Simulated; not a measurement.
**Glassy CaAl2SiO6 (160 atoms): cost and accuracy of settings**

Aim: see how far forces, energy, pressure and gap of glassy CaAl2SiO6 (160 atoms) move when the settings change, and what each change costs. A setting counts as converged where the r.m.s. difference of forces stays under 1 % of the r.m.s. force.

Calculated with an electronic-structure code; Kohn-Sham DFT, PBE, PAW (set soft_2), plane waves.

**What experiment says.** A Ca0.33Al0.67Si0.33O2 glass plate was measured by high-energy x-ray diffraction at 20 K and the Si-O distance was fitted in the PDF (“Polyhedral units and network connectivity in calcium aluminosilicate glasses from high-energy x-ray diffraction”, 2000, arxiv:cond-mat/0007490): nearest Si–O distance 1.6 Å; nearest Al–O distance 1.75 Å; number of O about Al 3.95; nearest Ca–O distance 2.34 Å; number of O about Ca 5.3.

Most raw output is cut from this account.

## Step 1: Starting point

The cell holds 160 atoms: 32 Al, 16 Ca, 96 O and 16 Si. Cell: a = 12.599 Å, b = 12.599 Å, c = 12.599 Å, α = 90.0°, β = 90.0°, γ = 90.0°. 160 atoms (32 Al, 16 Ca, 96 O, 16 Si) placed at random at 2.9 g/cm³, melted at 4500 K for 20 ps at fixed volume with the Morse and Coulomb pair potential with partial charges (Pedone, Malavasi, Menziani, Cormack and Segre, J. Phys. Chem. B 110, 11780 (2006)). Quenched from 4500 K to 300 K at 20 K/ps and fixed volume, held 5 ps.

What the set-up can't give: The quench rate of 20 K/ps is orders of magnitude faster than experiment, which tends to freeze in extra defects. The starting topology of bonds comes from the classical model, and needn't be the one that DFT or experiment would give. Sampling is at Γ alone, for a cell whose shortest periodic width is 13 Å.

## Step 2: Plane-wave single point

This run is the reference for what follows, at a cutoff of 420 eV.

Input file input.yaml:

```yaml
crystal:
  lattice:
    - [12.5986, 0.0, 0.0]
    - [0.0, 12.5986, 0.0]
    - [0.0, 0.0, 12.5986]
  atoms:
    - { symbol: Al, position: [0.78385, 0.82443, 0.82247] }
    - { symbol: Al, position: [0.31551, 0.63503, 0.79234] }
    - { symbol: Al, position: [0.88939, 0.13568, 0.24024] }
    - { symbol: Al, position: [0.41823, 0.24451, 0.2419] }
    - { symbol: Al, position: [0.86191, 0.1382, 0.76397] }
    - { symbol: Al, position: [0.17794, 0.78415, 0.67079] }
    - { symbol: Al, position: [0.28415, 0.37545, 0.44509] }
    - { symbol: Al, position: [0.16421, 0.42197, 0.1446] }
    - { symbol: Al, position: [0.82584, 0.55921, 0.46712] }
    - { symbol: Al, position: [0.55435, 0.14155, 0.40306] }
    - { symbol: Al, position: [0.00448, 0.57289, 0.06673] }
    - { symbol: Al, position: [0.09951, 0.71388, 0.2681] }
    - { symbol: Al, position: [0.42658, 0.13386, 0.77771] }
    - { symbol: Al, position: [0.19913, 0.23394, 0.83714] }
    - { symbol: Al, position: [0.19903, 0.15899, 0.06928] }
    - { symbol: Al, position: [0.48434, 0.96298, 0.59903] }
    - { symbol: Al, position: [0.90087, 0.86888, 0.23483] }
    - { symbol: Al, position: [0.59305, 0.1525, 0.92118] }
    - { symbol: Al, position: [0.62767, 0.18734, 0.63013] }
    - { symbol: Al, position: [0.38359, 0.27416, 0.9816] }
    - { symbol: Al, position: [0.23828, 0.04092, 0.71729] }
    - { symbol: Al, position: [0.53574, 0.77118, 0.43612] }
    - { symbol: Al, position: [0.78334, 0.19131, 0.45819] }
    - { symbol: Al, position: [0.13406, 0.21064, 0.27753] }
    - { symbol: Al, position: [0.71607, 0.74644, 0.61316] }
    - { symbol: Al, position: [0.65266, 0.98913, 0.72629] }
    - { symbol: Al, position: [0.58847, 0.89561, 0.95139] }
    - { symbol: Al, position: [0.30379, 0.61547, 0.06304] }
    - { symbol: Al, position: [0.36361, 0.17157, 0.58675] }
    - { symbol: Al, position: [0.76449, 0.52646, 0.11078] }
    - { symbol: Al, position: [0.68474, 0.57586, 0.83721] }
    - { symbol: Al, position: [0.32475, 0.8503, 0.45961] }
    [... 122 atom lines left out ...]
    - { symbol: Si, position: [0.34489, 0.98578, 0.96392] }
    - { symbol: Si, position: [0.03932, 0.39627, 0.917] }
    - { symbol: Si, position: [0.92673, 0.02198, 0.55256] }
    - { symbol: Si, position: [0.29355, 0.02354, 0.26859] }
    - { symbol: Si, position: [0.67554, 0.43838, 0.62677] }
    - { symbol: Si, position: [0.96728, 0.80058, 0.98874] }
kpoints:
  mp_grid: { grid: [1, 1, 1] }
hamiltonian:
  xc: pbe
scf:
  occupations: { method: fermi_dirac, width: 0.05 }
output:
  forces: true
  stress: true
  populations: true
  dos:
    method: { smearing: { sigma: 0.15 } }
    de: 0.1
    projected: { site_lists: { Al: [Al], Ca: [Ca], O: [O], Si: [Si] } }
  eigenvalues: true
  write_density: true
  write_potential: true
  volumetric_format: npy
```

Started as:

```
> dft run input.yaml --threads 16 --pin off --max-ram 31232MiB --backend cpu --events-out ev --progress --plain --runs-dir out
```

The job ended after 18 s (16 threads of Arm Neoverse V2, shared host; peak memory 3.4 GiB).

Numbers from this run:

```
free energy                                      : -111127.6285 eV
free energy per atom                             : -694.5477 eV/atom
SCF cycles                                       : 10
pressure                                         : 5.523 GPa
r.m.s. force component                           : 1.234 eV/Å
longest force                                    : 5.445 eV/Å
Fermi energy                                     : 7.01 eV
gap (highest filled to lowest empty level) : 3.131 eV
spilling of the projection                       : 0.01198
```

The r.m.s. force component of 1.2 eV/Å and the pressure of 5.5 GPa set the scale for the differences below.

## Step 3: Support functions high

With localised support functions most steps grow linearly with size, though the diagonalisation grows faster unless the density matrix is cut; this run measures error and cost at this size. Besides, the program derives a nominal cutoff of 631 eV for this run, against the reference's 420.

This step: Kohn-Sham DFT, PBE, PAW (set soft_2), localised support functions (high).

input.yaml, the sections that differ from step 2:

```yaml
scf:
  occupations: { method: fermi_dirac, width: 0.05 }
  eigensolver: { kind: { support_functions: { accuracy: high } } }
  max_iter: 150
output:
  forces: true
  stress: true
  populations: true
  dos:
    method: { smearing: { sigma: 0.08 } }
    de: 0.1
    projected: { site_lists: { Al: [Al], Ca: [Ca], O: [O], Si: [Si] } }
  eigenvalues: true
# crystal, kpoints, hamiltonian: as in step 2
```

It took 6.4 min on 16 threads; peak memory 18 GiB.

The program notes that the band table was not solved further than the SCF left it and it switched symmetry off.

Keys that differ from the reference: support_functions.accuracy = "high" and scf.max_iter = 150.

Forces differ from the reference by 0.65 meV/Å r.m.s., 0.053 % of their size, well within a tolerance of 1 %; the energy by -4.5 meV/atom. It took 6.4 min and 20 cycles; the reference's time can't be set against it, since the two runs asked for unlike analyses. The two runs also began from different starting densities, which bears on cycles and time.

## Step 4: Spin polarised

Spin is switched on, but no starting moments are typed.

This step: Kohn-Sham DFT, PBE, PAW (set soft_2), plane waves.

input.yaml, the sections that differ from step 3:

```yaml
scf:
  occupations: { method: fermi_dirac, width: 0.05 }
  lower_state_search: "off"
output:
  forces: true
  stress: true
  populations: true
  dos:
    method: { smearing: { sigma: 0.1 } }
    de: 0.1
    projected: { site_lists: { Al: [Al], Ca: [Ca], O: [O], Si: [Si] } }
  eigenvalues: true
magnetization:
  spin_polarized: true
# crystal, kpoints, hamiltonian: as in step 3
```

Wall time 26 s (16 threads); peak memory 5.3 GiB.

The program notes that spin was on with no starting moments.

Keys that differ from the reference: magnetization.spin_polarized = true and scf.lower_state_search = "off".

Forces differ from the reference by 0.017 meV/Å r.m.s., 0.0014 % of their size. It took 26 s and 17 cycles; the reference's time can't be set against it, since the two runs asked for unlike analyses. The run ended on the unpolarised solution; from a start without moments that doesn't show that none is preferred.

Read from the output:

| Item | Value |
| --- | --- |
| free energy | -111127.6285 eV |
| free energy per atom | -694.5477 eV/atom |
| SCF cycles | 17 |
| pressure | 5.523 GPa |
| r.m.s. force component | 1.234 eV/Å |
| longest force | 5.445 eV/Å |
| Fermi energy | 7.01 eV |
| gap (highest filled to lowest empty level) | 3.131 eV |
| spilling of the projection | 0.01198 |

Length of the force by element and coordination:

```tsv
element	coordination	atoms	mean length of the force (eV/Å)	spread	least	most
Al	all	32	1.99	0.696	0.722	3.86
Al	4	27	2.00	0.711	0.722	3.86
Al	5	2	1.35	0.490	0.857	1.84
Al	6	3	2.26	0.325	1.94	2.70
Ca	all	16	1.07	0.344	0.444	1.78
Ca	5	3	0.883	0.0988	0.743	0.955
Ca	6	12	1.14	0.369	0.444	1.78
Ca	7	1	0.809	0	0.809	0.809
O	all	96	1.84	0.902	0.286	5.44
O	2	17	1.99	0.748	0.633	3.60
O	3	56	1.77	0.896	0.514	5.44
O	4	23	1.87	1.00	0.286	4.68
Si	all	16	2.97	1.29	0.786	5.28
```

Löwdin charges by element and coordination (they lack the spilled electrons, 0.067 e an atom on average):

```tsv
element	coordination	atoms	mean charge (e)	spread	least	most
Al	all	32	1.28	0.0506	1.18	1.38
Al	4	27	1.28	0.0537	1.18	1.38
Al	5	2	1.30	0.0308	1.27	1.33
Al	6	3	1.26	0.0115	1.25	1.28
Ca	all	16	1.80	0.0151	1.77	1.82
Ca	5	3	1.80	0.0069	1.79	1.81
Ca	6	12	1.80	0.0168	1.77	1.82
Ca	7	1	1.81	0	1.81	1.81
O	all	96	-0.899	0.0787	-1.14	-0.787
O	2	17	-0.843	0.0265	-0.915	-0.787
O	3	56	-0.892	0.0687	-1.09	-0.793
O	4	23	-0.959	0.0882	-1.14	-0.816
Si	all	16	1.71	0.0252	1.67	1.75
```

Density of states as counts of states in windows of 1 eV (from the Fermi level), total and the larger projections:

```tsv
from (eV)	to (eV)	total up	total down	O p	Al p
-10	-9	7.8	7.8	11.0	0.4
-9	-8	16.2	16.2	24.4	1.1
-8	-7	25.7	25.7	40.0	3.0
-7	-6	32.9	32.9	53.0	5.2
-6	-5	47.9	47.9	82.5	5.3
-5	-4	52.0	52.0	94.4	3.5
-4	-3	56.8	56.8	106.5	2.1
-3	-2	35.5	35.5	67.5	1.0
-2	-1	8.0	8.0	15.2	0.3
-1	1	0.0	0.0	0.0	0.0
1	2	1.0	1.0	0.1	0.1
2	3	6.9	6.9	1.0	1.6
3	4	25.2	25.2	2.9	5.5
4	5	38.1	38.1	4.0	8.6
```

Between -26 and -10 eV lie 299 more states.

The levels nearest the highest filled one (over half full), pooled over k-points and spins:

```tsv
level less the highest filled one (eV)	occupation
-0.0826	1
-0.0826	1
-0.0317	1
-0.0317	1
0	1
0	1
3.13	0
3.13	0
3.73	0
3.73	0
3.94	0
3.94	0
```

## Step 5: Cutoff 350 eV

The basis is cut, and this run measures the price in accuracy. It goes from 420 to 350 eV.

input.yaml, the sections that differ from step 4:

```yaml
scf:
  occupations: { method: fermi_dirac, width: 0.05 }
output:
  forces: true
  stress: true
  populations: intrinsic
  dos:
    method: { smearing: { sigma: 0.15 } }
    de: 0.1
    projected: { site_lists: { Al: [Al], Ca: [Ca], O: [O], Si: [Si] } }
  eigenvalues: true
basis:
  ecutwfc: "350 eV"
# crystal, kpoints, hamiltonian: as in step 4
# magnetization: removed
```

Elapsed: 13 s, on 16 threads; peak memory 2.8 GiB; 3.2 min of CPU time.

The program notes that the cutoff lies under the one recommended for these potentials.

Forces differ from the reference by 8.0 meV/Å r.m.s., 0.65 % of their size, within a tolerance of 1 %; the energy by +53 meV/atom, the pressure by -0.093 GPa and the gap by -0.008 eV.

## Step 6: Support functions low

The cell is solved in localised support functions.

This step: Kohn-Sham DFT, PBE, PAW (set soft_2), localised support functions (low).

input.yaml, the sections that differ from step 5:

```yaml
scf:
  occupations: { method: fermi_dirac, width: 0.05 }
  eigensolver: { kind: { support_functions: { accuracy: low } } }
  max_iter: 150
output:
  forces: true
  stress: true
  populations: true
  dos:
    method: { smearing: { sigma: 0.1 } }
    de: 0.1
    projected: { site_lists: { Al: [Al], Ca: [Ca], O: [O], Si: [Si] } }
  eigenvalues: true
# crystal, kpoints, hamiltonian: as in step 5
# basis: removed
```

It took 57 s on 16 threads; peak memory 4.8 GiB; 14 min of CPU time.

Keys that differ from the reference: support_functions.accuracy = "low" and scf.max_iter = 150.

Forces differ from the reference by 0.88 meV/Å r.m.s., 0.071 % of their size, well within a tolerance of 1 %; the energy by -4.4 meV/atom. It took 57 s and 13 cycles; the reference's time can't be set against it, since the two runs asked for unlike analyses. The two runs also began from different starting densities, which bears on cycles and time.

## Step 7: Norm-conserving potentials (1240 eV)

Another set of potentials is tried, to see how much of the result hangs on them. Both sets freeze the same number of core electrons. Besides, the cutoff goes from 420 to 1240 eV.

This step: Kohn-Sham DFT, PBE, norm-conserving pseudopotentials, plane waves.

Edit input.yaml of step 6 so:

```diff
@@ -11,6 +11,5 @@
   xc: pbe
+  pseudopotentials: { kind: nc }
 scf:
   occupations: { method: fermi_dirac, width: 0.05 }
-  eigensolver: { kind: { support_functions: { accuracy: low } } }
-  max_iter: 150
 output:
```

Run time: 81 s. Hardware: 16 threads; peak memory 13 GiB.

Forces differ from the reference by 14 meV/Å r.m.s., 1.1 % of their size; the pressure by -0.073 GPa. It took 81 s and 14 cycles; the reference's time can't be set against it, since the two runs asked for unlike analyses.

## Step 8: Cutoff 250 eV

A lower cutoff means fewer plane waves; the question is what that does to the forces. It goes from 420 to 250 eV.

This step: Kohn-Sham DFT, PBE, PAW (set soft_2), plane waves.

input.yaml, the sections that differ from step 7:

```yaml
hamiltonian:
  xc: pbe
output:
  forces: true
  stress: true
  populations: true
  dos:
    method: { smearing: { sigma: 0.08 } }
    de: 0.1
    projected: { site_lists: { Al: [Al], Ca: [Ca], O: [O], Si: [Si] } }
  eigenvalues: true
basis:
  ecutwfc: "250 eV"
# crystal, kpoints, scf: as in step 7
```

It took 10 s on 16 threads; peak memory 1.9 GiB.

Forces differ from the reference by 138 meV/Å r.m.s., 11 % of their size, far over a tolerance of 1 %; the energy by +1178 meV/atom, the pressure by +2.7 GPa and the gap by -0.089 eV. The setting is coarser than the default on purpose.

## Step 9: Changed: magnetization.spin_polarized = true and starting moments = "other"

Changed here: magnetization.spin_polarized = true and starting moments = "other".

Input file input.yaml:

```yaml
crystal:
  lattice:
    - [12.5986, 0.0, 0.0]
    - [0.0, 12.5986, 0.0]
    - [0.0, 0.0, 12.5986]
  atoms:
    - { symbol: Al, position: [0.78385, 0.82443, 0.82247], spin: 0.2 }
    - { symbol: Al, position: [0.31551, 0.63503, 0.79234], spin: 0.2 }
    - { symbol: Al, position: [0.88939, 0.13568, 0.24024], spin: 0.2 }
    - { symbol: Al, position: [0.41823, 0.24451, 0.2419], spin: 0.2 }
    - { symbol: Al, position: [0.86191, 0.1382, 0.76397], spin: 0.2 }
    - { symbol: Al, position: [0.17794, 0.78415, 0.67079], spin: 0.2 }
    - { symbol: Al, position: [0.28415, 0.37545, 0.44509], spin: 0.2 }
    - { symbol: Al, position: [0.16421, 0.42197, 0.1446], spin: 0.2 }
    - { symbol: Al, position: [0.82584, 0.55921, 0.46712], spin: 0.2 }
    - { symbol: Al, position: [0.55435, 0.14155, 0.40306], spin: 0.2 }
    - { symbol: Al, position: [0.00448, 0.57289, 0.06673], spin: 0.2 }
    - { symbol: Al, position: [0.09951, 0.71388, 0.2681], spin: 0.2 }
    - { symbol: Al, position: [0.42658, 0.13386, 0.77771], spin: 0.2 }
    - { symbol: Al, position: [0.19913, 0.23394, 0.83714], spin: 0.2 }
    - { symbol: Al, position: [0.19903, 0.15899, 0.06928], spin: 0.2 }
    - { symbol: Al, position: [0.48434, 0.96298, 0.59903], spin: 0.2 }
    - { symbol: Al, position: [0.90087, 0.86888, 0.23483], spin: 0.2 }
    - { symbol: Al, position: [0.59305, 0.1525, 0.92118], spin: 0.2 }
    - { symbol: Al, position: [0.62767, 0.18734, 0.63013], spin: 0.2 }
    - { symbol: Al, position: [0.38359, 0.27416, 0.9816], spin: 0.2 }
    - { symbol: Al, position: [0.23828, 0.04092, 0.71729], spin: 0.2 }
    - { symbol: Al, position: [0.53574, 0.77118, 0.43612], spin: 0.2 }
    - { symbol: Al, position: [0.78334, 0.19131, 0.45819], spin: 0.2 }
    - { symbol: Al, position: [0.13406, 0.21064, 0.27753], spin: 0.2 }
    - { symbol: Al, position: [0.71607, 0.74644, 0.61316], spin: 0.2 }
    - { symbol: Al, position: [0.65266, 0.98913, 0.72629], spin: 0.2 }
    - { symbol: Al, position: [0.58847, 0.89561, 0.95139], spin: 0.2 }
    - { symbol: Al, position: [0.30379, 0.61547, 0.06304], spin: 0.2 }
    - { symbol: Al, position: [0.36361, 0.17157, 0.58675], spin: 0.2 }
    - { symbol: Al, position: [0.76449, 0.52646, 0.11078], spin: 0.2 }
    - { symbol: Al, position: [0.68474, 0.57586, 0.83721], spin: 0.2 }
    - { symbol: Al, position: [0.32475, 0.8503, 0.45961], spin: 0.2 }
    [... 122 atom lines left out ...]
    - { symbol: Si, position: [0.34489, 0.98578, 0.96392], spin: 0.2 }
    - { symbol: Si, position: [0.03932, 0.39627, 0.917], spin: 0.2 }
    - { symbol: Si, position: [0.92673, 0.02198, 0.55256], spin: 0.2 }
    - { symbol: Si, position: [0.29355, 0.02354, 0.26859], spin: 0.2 }
    - { symbol: Si, position: [0.67554, 0.43838, 0.62677], spin: 0.2 }
    - { symbol: Si, position: [0.96728, 0.80058, 0.98874], spin: 0.2 }
kpoints:
  mp_grid: { grid: [1, 1, 1] }
hamiltonian:
  xc: pbe
scf:
  occupations: { method: fermi_dirac, width: 0.05 }
output:
  forces: true
  stress: true
  populations: true
  dos:
    method: { smearing: { sigma: 0.1 } }
    de: 0.1
    projected: { site_lists: { Al: [Al], Ca: [Ca], O: [O], Si: [Si] } }
  eigenvalues: true
magnetization:
  spin_polarized: true
```

Wall time 40 s (16 threads); peak memory 5.9 GiB; 10 min of CPU time.

The program notes that starting moments were not kept.

Forces differ from the reference by 0.019 meV/Å r.m.s., 0.0015 % of their size. It took 40 s and 15 cycles; the reference's time can't be set against it, since the two runs asked for unlike analyses.

## Step 10: All settings compared

Each row is set against the plane-wave reference (Kohn-Sham DFT, PBE, PAW (set soft_2), plane waves; r.m.s. force component 1.23 eV/Å). Energies are set beside the reference only for runs with its functional, potentials and electron count. The program adds a Pulay correction for the finite basis to its stress, so pressure follows the cutoff otherwise than in a code without one. Times are for 16 threads of Arm Neoverse V2, shared host. The reference's time includes grids, which some other runs skip.

```tsv
run	Δ force, r.m.s. (meV/Å)	share of r.m.s. force (%)	Δ energy (meV/atom)	Δ pressure (GPa)	Δ gap (eV)	cycles	time	host memory (GiB)
reference	-	-	-	-	-	10	18 s	3.4
support functions high	0.651	0.0528	-4.55	-0.0012	4.0e-4	20	6.4 min	18
spin polarised §	0.017	0.0014	0	0	0	17	26 s	5.3
cutoff 350 eV	7.97	0.646	53.3	-0.0932	-0.008	10	13 s	2.8
support functions low	0.877	0.071	-4.42	0.0059	0	13	57 s	4.8
norm-conserving potentials (1240 eV)	14.0	1.13	-	-0.0726	-0.0032	14	81 s	13
cutoff 250 eV	138	11.2	1178	2.74	-0.0889	11	10 s	1.9
magnetization.spin_polarized = true and starting moments = "other"	0.019	0.0015	0	0	0	15	40 s	5.9
```

§ No starting moments were typed, so this run doesn't test for magnetism.

[end of part 1 of 2]

[Logs are printed without paths, hosts, clocks, repeated set-up lines and the standing remarks that a program may print on its own settings, such as how far it seeks lower states.]

[Hosts, paths, dates, database ids (printed as entryN), source tags and the programs' standing remarks are cut or masked in the printed files.]
